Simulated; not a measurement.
**Supercells of amorphous ZrO2 (384 atoms): plane waves and support functions**

The cell holds 384 atoms: 128 Zr and 256 O. Cell: a = 16.941 Å, b = 16.941 Å, c = 16.941 Å, α = 90.0°, β = 90.0°, γ = 90.0°. 384 atoms (128 Zr, 256 O) placed at random at 5.13 g/cm^3, melted at 5000 K for 10 ps at fixed volume with the Morse and Coulomb pair potential with partial charges (Pedone, Malavasi, Menziani, Cormack and Segre, J. Phys. Chem. B 110, 11780 (2006)). Quenched from 1800 K to 300 K at 500 K/ps and fixed volume, held 10 ps at zero pressure.

- method: Kohn-Sham DFT, PBE, PAW (set soft_1), plane waves (and 2 further levels or steps)
- program: unnamed code
- settings of one run: cutoff 420 eV, 2×2×2 k-mesh, fixed occupations, threads 32, outputs asked (dos, eigenvalues, forces, populations, stress), repeats 1×1×1, PAW set soft 1
- cost: 5 runs, 7 min in all on 1 × NVIDIA GB200 with 32 threads of Arm Neoverse V2, shared host (the runs of this entry)
- notes: The program’s warnings: device shed and slots ram shed. In some support-function runs the search for missed states was left out or partial. The highest filled and lowest empty levels differ by 2.32 eV (on the run’s k-points); a semilocal functional tends to put such gaps too low. In a disordered cell it changes from sample to sample, and tail or defect levels can set it. The pressure of a single frame lacks the kinetic term.
- free energy per atom: -1774.4759 eV/atom
- pressure: -0.2368 GPa
- r.m.s. force component: 0.6103 eV/Å
- spacing of highest filled and lowest empty level: 2.317 eV
- wall time of the 5 DFT runs: 7 min

With support functions, the time grows as the 1.5 power of the atom count between the two largest sizes, 384 and 3072 atoms (15 and 22 SCF cycles). The smaller run is short enough for fixed overheads to flatten this slope. At 3072 atoms truncation (run in mixed precision) changes the energy by +0.0045 meV/atom and takes 0.44 times the time of the full density matrix.

[Hosts, paths, dates, database ids (printed as entryN), source tags and the programs' standing remarks are cut or masked in the printed files.]
